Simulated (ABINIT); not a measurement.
# In2S3 (R-3c): a self-consistent loop beyond G0W0, cycle by cycle

Aim: iterate the self-energy on In2S3 (R-3c) and follow the gap from cycle to cycle.

Program: ABINIT 10.8.3. Level of theory: PBEsol and many-body steps on it, plane waves. Results are calculated unless marked as measured.

## Step 1: Starting point

The structure is trigonal, space group R-3c (No. 167). The conventional cell has a = 6.561 Å, b = 6.561 Å, c = 17.570 Å, α = 90.00°, β = 90.00°, γ = 120.00°. Nearest to In lie 6 S at 2.51 to 2.75 Å. Nearest to S lie 4 In at 2.51 to 2.75 Å. Farther neighbours and most contacts between anions are not listed.

The cell and positions come from the Crystallography Open Database and are kept as given unless a step says otherwise.

## Step 2: Empty states on the mesh, 2×2×2 mesh, 185 bands

This step: ABINIT 10.8.3; DFT, PBEsol, plane waves, norm-conserving pseudopotentials.

The sums over transitions need many empty states on a uniform mesh; this step solves for them.

File run.abi:

```
acell 3*1.0 Angstrom
rprim 
  3.280500000020 1.893997558088 5.856666666700
  -3.280500000020 1.893997558088 5.856666666700
  0.000000000000 -3.787995116177 5.856666666700
ntypat 2
znucl 49 16
natom 10
typat 1 1 1 1 2 2 2 2 2 2
xred 
  0.355000000000 0.355000000000 0.355000000000
  0.145000000000 0.145000000000 0.145000000000
  0.645000000000 0.645000000000 0.645000000000
  0.855000000000 0.855000000000 0.855000000000
  0.560000000000 0.940000000000 0.250000000000
  0.250000000000 0.560000000000 0.940000000000
  0.940000000000 0.250000000000 0.560000000000
  0.440000000000 0.060000000000 0.750000000000
  0.750000000000 0.440000000000 0.060000000000
  0.060000000000 0.750000000000 0.440000000000
pp_dirpath "pseudos"
pseudos "In.upf, S.upf"
ecut 31
ngkpt 2 2 2
nshiftk 1
shiftk 0 0 0
kptopt 1
chksymbreak 0
iscf -2
irdden 1
istwfk *1
nband 185
nbdbuf 16
tolwfr 1e-09
nstep 60
prtvol 0
indata_prefix "in"
outdata_prefix "out"
tmpdata_prefix "tmp"
```

Command:

```bash
$ OMP_NUM_THREADS=1 mpirun -n 4 abinit run.abi > log
```

Numbers of over 12 decimals in the logs are rounded to 6 here.

The log of the run:

```text
.Version 10.8.3 of ABINIT. v10.8.2 released Aug 2026.

 Symmetries : space group R-3 c (#167); Bravais hR (rhombohedral)
[... echo of the input left out ...]
== DATASET  1 ==================================================================
-   mpi_nproc: 4, omp_nthreads: 1 (-1 if OMP is not activated)

--- !DatasetInfo
iteration_state: {dtset: 1, }
dimensions: {natom: 10, nkpt: 4, mband: 185, nsppol: 1, nspinor: 1, nspden: 1, mpw: 12219, }
cutoff_energies: {ecut:  31.0, pawecutdg:  -1.0, }
[...]
1.37679    1.39469    1.39469    1.39578    1.39578    1.42392    1.42392    1.43573
   1.44872    1.44873    1.44878    1.45536    1.46382    1.46400    1.48385    1.48477
   1.48730
 prteigrs : prtvol=0 or 1, do not print more k-points.

== END DATASET(S) ==============================================================
================================================================================

 -outvars: echo values of variables after computation  --------
            nband         185
             nkpt           4
          spgroup         167
 [... the other variables as echoed above ...]

 Calculation completed.
```

The job ended after 2.8 min (4 MPI ranks of Arm Neoverse V1, shared host; peak memory 0.58 GiB).

Numbers from this step:

* gap: 0.6106 eV
* k of the valence top: 0.5, 0, 0
* k of the conduction bottom: 0, 0, 0
* least direct gap: 0.6857 eV
* k points computed: 4
* lowest point of the top converged band, above the valence top: 32.74 eV

On this mesh the gap is 0.611 eV.

The density comes from a self-consistent run that is not shown.

## Step 3: Screening, 2×2×2 mesh, 169 bands, screening to 87.1 eV

The RPA dielectric matrix is built and inverted for each q.

This step: RPA screening on PBEsol, plane waves, norm-conserving pseudopotentials.

Changes to run.abi since step 2:

```diff
@@ -28,10 +28,11 @@
 chksymbreak 0
-iscf -2
-irdden 1
 istwfk *1
-nband 185
-nbdbuf 16
-tolwfr 1e-09
-nstep 60
-prtvol 0
+occopt 1
+irdwfk 1
+optdriver 3
+nband 169
+ecuteps 3.2
+inclvkb 2
+awtr 1
+symchi 1
 indata_prefix "in"
```

The log of the run:

```text
.Version 10.8.3 of ABINIT. v10.8.2 released Aug 2026.

 Symmetries : space group R-3 c (#167); Bravais hR (rhombohedral)
[... echo of the input left out ...]
== DATASET  1 ==================================================================
-   mpi_nproc: 4, omp_nthreads: 1 (-1 if OMP is not activated)

--- !DatasetInfo
iteration_state: {dtset: 1, }
dimensions: {natom: 10, nkpt: 4, mband: 169, nsppol: 1, nspinor: 1, nspden: 1, mpw: 12219, }
cutoff_energies: {ecut:  31.0, pawecutdg:  -1.0, }
electrons: {nelect:   8.80000000E+01, charge:   0.00000000E+00, occopt:   1.00000000E+00, tsmear:   1.00000000E-02, }

 SCREENING: Calculation of the susceptibility and dielectric matrices

 Based on a program developped by R.W. Godby, V. Olevano, G. Onida, and L. Reining.
 Incorporated in ABINIT by V. Olevano, G.-M. Rignanese, and M. Torrent.
.Using double precision arithmetic ; gwpc =  8

[... cell and pseudopotentials left out ...]
--------------------------------------------------------------------------------

 ==== K-mesh for the wavefunctions ====
 Number of points in the irreducible wedge :     4
[... list of points left out ...]
 Together with 12 symmetry operations and time-reversal symmetry
 yields     8 points in the full Brillouin Zone.

 ==== Q-mesh for the screening function ====
 Number of points in the irreducible wedge :     4
[... list of points left out ...]
 Together with 12 symmetry operations and time-reversal symmetry
 yields     8 points in the full Brillouin Zone.

 setmesh: FFT mesh size selected  =    48x   48x   48
          total number of points  =       110592

 vcoul_init : cutoff-mode = AUXILIARY_FUNCTION
 q-points for optical limit:   1
     1)      0.000010    0.000020    0.000030

- screening: taking advantage of time-reversal symmetry
- Maximum band index for partially occupied states nbvw = 44
- Remaining bands to be divided among processors   nbcw = 125
- Number of bands treated by each node ~31

 Number of electrons calculated from density =   88.0000; Expected =   88.0000
 average of density, n =  0.059726
 r_s =    1.5870
 omega_plasma =   23.5743 [eV]

 calculating chi0 at frequencies [eV] :
  1    0.000000E+00    0.000000E+00
  2    0.000000E+00    2.357426E+01

--------------------------------------------------------------------------------
  q-point number  1        q = ( 0.000000, 0.000000, 0.000000) [r.l.u.]
--------------------------------------------------------------------------------
[... chi0 elements left out ...]
 For q-point:  0.000010 0.000020 0.000030
  dielectric constant =  41.5932
  dielectric constant without local fields =  43.7844

  Average fulfillment of the sum rule on Im[epsilon] for q-point    1 :     50.96  [%]
[... wings left out ...]
  q-point number  2        q = ( 0.500000, 0.000000, 0.000000) [r.l.u.]
--------------------------------------------------------------------------------
[... chi0 elements left out ...]
  Average fulfillment of the sum rule on Im[epsilon] for q-point    2 :     56.76  [%]

 [... 2 further q-points ...]
```

The job ended after 2.6 min (4 MPI ranks; peak memory 3.1 GiB).

This step gave:

```
ε∞ with local fields, on this mesh, along the program's q direction : 41.59
the same without local fields                                       : 43.78
plasma frequency                                                    : 23.57 eV
plane waves in the screening matrix                                 : 405
```

Local fields lower ε∞ by 5 %. On a Γ-centred mesh this coarse the value itself is usually too large, while a short band sum pulls it down.

## Step 4: G0W0

The self-energy is evaluated for the states that the input lists, and the levels follow from it, in one-shot runs by the linearised quasiparticle equation.

This step: G0W0 on PBEsol, plane waves, norm-conserving pseudopotentials.

Changes to run.abi since step 3:

```diff
@@ -31,8 +31,17 @@
 irdwfk 1
-optdriver 3
+optdriver 4
 nband 169
+gwcalctyp 0
+ecutsigx 31
+symsigma 1
+nkptgw 2
+kptgw 
+  0.5000000000 0.0000000000 0.0000000000
+  0.0000000000 0.0000000000 0.0000000000
+bdgw 
+  43 46
+  43 46
 ecuteps 3.2
-inclvkb 2
-awtr 1
-symchi 1
+irdscr 1
+ppmodel 1
 indata_prefix "in"
```

The log of the run:

```text
.Version 10.8.3 of ABINIT. v10.8.2 released Aug 2026.

 Symmetries : space group R-3 c (#167); Bravais hR (rhombohedral)
[... echo of the input left out ...]
== DATASET  1 ==================================================================
-   mpi_nproc: 4, omp_nthreads: 1 (-1 if OMP is not activated)

--- !DatasetInfo
iteration_state: {dtset: 1, }
dimensions: {natom: 10, nkpt: 4, mband: 169, nsppol: 1, nspinor: 1, nspden: 1, mpw: 12219, }
cutoff_energies: {ecut:  31.0, pawecutdg:  -1.0, }
electrons: {nelect:   8.80000000E+01, charge:   0.00000000E+00, occopt:   1.00000000E+00, tsmear:   1.00000000E-02, }

 SIGMA: Calculation of the GW corrections

 Based on a program developped by R.W. Godby, V. Olevano, G. Onida, and L. Reining.
 Incorporated in ABINIT by V. Olevano, G.-M. Rignanese, and M. Torrent.
.Using double precision arithmetic ; gwpc =  8

[... cell and pseudopotentials left out ...]
--------------------------------------------------------------------------------

 ==== K-mesh for the wavefunctions ====
 Number of points in the irreducible wedge :     4
[... list of points left out ...]
 Together with 12 symmetry operations and time-reversal symmetry
 yields     8 points in the full Brillouin Zone.

 ==== Q-mesh for screening function ====
 Number of points in the irreducible wedge :     4
[... list of points left out ...]
 Together with 12 symmetry operations and time-reversal symmetry
 yields     8 points in the full Brillouin Zone.

 vcoul_init : cutoff-mode = AUXILIARY_FUNCTION
 q-points for optical limit:   1
     1)      0.000010    0.000020    0.000030
 setmesh: FFT mesh size selected  =    72x   72x   72
          total number of points  =       373248

 Number of electrons calculated from density =   88.0000; Expected =   88.0000
 average of density, n =  0.059726
 r_s =    1.5870
 omega_plasma =   23.5743 [eV]

 === KS Band Gaps ===
  >>>> For spin  1
   Minimum direct gap =   0.6855 [eV], located at k-point      :   0.0000  0.0000  0.0000
   Fundamental gap    =   0.6104 [eV], Top of valence bands at :   0.5000  0.0000  0.0000
                                       Bottom of conduction at :   0.0000  0.0000  0.0000
 SIGMA fundamental parameters:
 PLASMON POLE MODEL  1
 number of plane-waves for SigmaX                12219
 number of plane-waves for SigmaC and W            405
 number of plane-waves for wavefunctions         12219
 number of bands                                   169
 number of independent spin polarizations            1
 number of spinorial components                      1
 number of k-points in IBZ                           4
 number of q-points in IBZ                           4
 number of symmetry operations                      12
 number of k-points in BZ                            8
 number of q-points in BZ                            8
 number of frequencies for dSigma/dE                 9
 frequency step for dSigma/dE [eV]                0.25
 number of omega for Sigma on real axis              0
 max omega for Sigma on real axis  [eV]           0.00
 zcut for avoiding poles [eV]                     0.10

 EPSILON^-1 parameters (SCR file):
 dimension of the eps^-1 matrix on file            405
 dimension of the eps^-1 matrix used               405
 number of plane-waves for wavefunctions         12219
 number of bands                                   169
 number of q-points in IBZ                           4
 number of frequencies                               2
 number of real frequencies                          1
 number of imag frequencies                          1

 matrix elements of self-energy operator (all in [eV])

 Perturbative Calculation

--- !SelfEnergy_ee
iteration_state: {dtset: 1, }
kpoint     : [   0.500,    0.000,    0.000, ]
spin       : 1
KS_gap     :    2.398
QP_gap     :    2.891
Delta_QP_KS:    0.493
data: !SigmaeeData |
     Band     E0 <VxcDFT>   SigX SigC(E0)      Z dSigC/dE  Sig(E)    E-E0       E
       43   4.173 -13.255 -15.488   2.544   0.772  -0.296 -13.015   0.240   4.413
       44   4.173 -13.255 -15.488   2.544   0.772  -0.296 -13.015   0.240   4.413
       45   6.570 -12.226  -8.492  -2.813   0.796  -0.256 -11.493   0.733   7.303
       46   6.570 -12.226  -8.492  -2.813   0.796  -0.256 -11.493   0.733   7.303

--- !SelfEnergy_ee
iteration_state: {dtset: 1, }
kpoint     : [   0.000,    0.000,    0.000, ]
spin       : 1
KS_gap     :    0.685
QP_gap     :    1.286
Delta_QP_KS:    0.601
data: !SigmaeeData |
     Band     E0 <VxcDFT>   SigX SigC(E0)      Z dSigC/dE  Sig(E)    E-E0       E
       43   4.098 -13.116 -15.484   2.599   0.770  -0.298 -12.939   0.177   4.275
       44   4.098 -13.116 -15.484   2.599   0.770  -0.298 -12.939   0.177   4.275
       45   4.783 -12.975  -9.150  -2.852   0.799  -0.251 -12.197   0.778   5.561
       46   6.558 -12.534  -9.099  -2.580   0.789  -0.267 -11.859   0.675   7.233

== END DATASET(S) ==============================================================
================================================================================

 -outvars: echo values of variables after computation  --------
           etotal      0.0000000000E+00
            nband         169
             nkpt           4
          spgroup         167
 [... the other variables as echoed above ...]

 Calculation completed.
```

Elapsed: 22 s, on 4 MPI ranks; peak memory 2.1 GiB.

This step gave:

- G0W0 gap on the points computed: 1.148 eV
- starting gap on the mesh: 0.6106 eV
- k of the valence top: 0.5, 0, 0
- k of the conduction bottom: 0, 0, 0
- Z at the valence top: 0.772
- Z at the conduction bottom: 0.799
- least direct G0W0 gap on the computed points: 1.286 eV

The gap on the mesh goes from 0.61 eV to 1.15 eV, a correction of +0.54 eV.

## Step 5: QSGW, cycle 1

This step: QSGW on PBEsol, plane waves, norm-conserving pseudopotentials.

Changes to run.abi since step 4:

```diff
@@ -33,12 +33,16 @@
 nband 169
-gwcalctyp 0
+gwcalctyp 28
 ecutsigx 31
-symsigma 1
-nkptgw 2
+symsigma 0
+nkptgw 4
 kptgw 
+  0.0000000000 0.0000000000 0.0000000000
   0.5000000000 0.0000000000 0.0000000000
-  0.0000000000 0.0000000000 0.0000000000
+  0.5000000000 0.5000000000 0.0000000000
+  0.5000000000 0.5000000000 0.5000000000
 bdgw 
-  43 46
-  43 46
+  27 54
+  27 54
+  27 54
+  27 54
 ecuteps 3.2
```

The log of the run:

```text
.Version 10.8.3 of ABINIT. v10.8.2 released Aug 2026.

 Symmetries : space group R-3 c (#167); Bravais hR (rhombohedral)
[... echo of the input left out ...]
== DATASET  1 ==================================================================
-   mpi_nproc: 4, omp_nthreads: 1 (-1 if OMP is not activated)

--- !DatasetInfo
iteration_state: {dtset: 1, }
dimensions: {natom: 10, nkpt: 4, mband: 169, nsppol: 1, nspinor: 1, nspden: 1, mpw: 12219, }
cutoff_energies: {ecut:  31.0, pawecutdg:  -1.0, }
electrons: {nelect:   8.80000000E+01, charge:   0.00000000E+00, occopt:   1.00000000E+00, tsmear:   1.00000000E-02, }

 SIGMA: Calculation of the GW corrections

 Based on a program developped by R.W. Godby, V. Olevano, G. Onida, and L. Reining.
 Incorporated in ABINIT by V. Olevano, G.-M. Rignanese, and M. Torrent.
.Using double precision arithmetic ; gwpc =  8

[... cell and pseudopotentials left out ...]
--------------------------------------------------------------------------------

 ==== K-mesh for the wavefunctions ====
 Number of points in the irreducible wedge :     4
[... list of points left out ...]
 Together with 12 symmetry operations and time-reversal symmetry
 yields     8 points in the full Brillouin Zone.

 ==== Q-mesh for screening function ====
 Number of points in the irreducible wedge :     4
[... list of points left out ...]
 Together with 12 symmetry operations and time-reversal symmetry
 yields     8 points in the full Brillouin Zone.

 vcoul_init : cutoff-mode = AUXILIARY_FUNCTION
 q-points for optical limit:   1
     1)      0.000010    0.000020    0.000030
 setmesh: FFT mesh size selected  =    72x   72x   72
          total number of points  =       373248

 Number of electrons calculated from density =   88.0000; Expected =   88.0000
[...]
--- !SelfEnergy_ee
iteration_state: {dtset: 1, }
kpoint     : [   0.500,    0.500,    0.000, ]
spin       : 1
KS_gap     :    2.754
QP_gap     :    3.395
Delta_QP_KS:    0.641
data: !SigmaeeData |
     Band     E_DFT   <VxcDFT>   E(N-1)  <Hhartree>   SigX  SigC[E(N-1)]    Z     dSigC/dE  Sig[E(N)]  DeltaE  E(N)_pert E(N)_diago
[...]
--- !SelfEnergy_ee
iteration_state: {dtset: 1, }
kpoint     : [   0.500,    0.500,    0.500, ]
spin       : 1
KS_gap     :    2.353
QP_gap     :    3.026
Delta_QP_KS:    0.673
data: !SigmaeeData |
     Band     E_DFT   <VxcDFT>   E(N-1)  <Hhartree>   SigX  SigC[E(N-1)]    Z     dSigC/dE  Sig[E(N)]  DeltaE  E(N)_pert E(N)_diago
[...]
53    10.419   -11.519    10.419    21.938    -6.837    -3.647     1.000     0.000   -10.484     1.035    11.455    11.465
       54    10.419   -11.519    10.419    21.938    -6.837    -3.644     1.000     0.000   -10.481     1.038    11.457    11.465

 New Fermi energy :        1.884162E-01 Ha ,    5.127066E+00 eV

 === QP Band Gaps ===
  >>>> For spin  1
   Minimum direct gap =   1.3572 [eV], located at k-point      :   0.0000  0.0000  0.0000
   Fundamental gap    =   1.2593 [eV], Top of valence bands at :   0.5000  0.5000  0.0000
                                       Bottom of conduction at :   0.0000  0.0000  0.0000

 writing QP data on file : out_QPS

 Convergence of QP corrections
 >>>>> For spin  1 <<<<<
.  kptgw no:  1; Maximum DeltaE = (   0.000   0.000) for band index: 24
.  kptgw no:  2; Maximum DeltaE = (   0.916   0.000) for band index: 21
.  kptgw no:  3; Maximum DeltaE = (   0.925  -0.000) for band index: 22
.  kptgw no:  4; Maximum DeltaE = (   0.919  -0.001) for band index: 24

== END DATASET(S) ==============================================================
================================================================================

 -outvars: echo values of variables after computation  --------
           etotal      0.0000000000E+00
            nband         169
             nkpt           4
          spgroup         167
 [... the other variables as echoed above ...]

 Calculation completed.
```

Wall time 4.1 min (4 MPI ranks); peak memory 4.7 GiB.

This step gave:

| Quantity | Value |
| --- | --- |
| quasiparticle gap on the mesh | 1.260 eV |
| gap of the density functional on the mesh | 0.6106 eV |
| k of the valence top | 0.5, 0.5, 0 |
| k of the conduction bottom | 0, 0, 0 |
| Z at the valence top | 1 |
| Z at the conduction bottom | 1 |
| least direct quasiparticle gap on the computed points | 1.357 eV |

Against G0W0 in ABINIT (2×2×2 mesh, 169 bands, screening to 87.1 eV, Godby-Needs plasmon pole), the gap moves by +0.112 eV.

[end of part 1 of 2]

[Paths, hosts, dates, memory and timing lines, banners, echoed tables and standing remarks are left out of the program output.]

[Logs are printed without paths, hosts, clocks, repeated set-up lines and the standing remarks that a program may print on its own settings, such as how far it seeks lower states.]

[Runs of the session that timed out or met a known fault of the program may be left out.]

[Hosts, paths, dates, database ids (printed as entryN), source tags and the programs' standing remarks are cut or masked in the printed files.]

[G0W0 gaps are taken among the corrected bands and points alone; a level outside them can change the order at an edge.]

[Where the unnamed code stands beside ABINIT at settings called matched, ABINIT's density can come from a denser mesh and the files from another edition; pairs whose starting gaps differed by over 0.03 eV were left out, so agreement reads better than it is.]
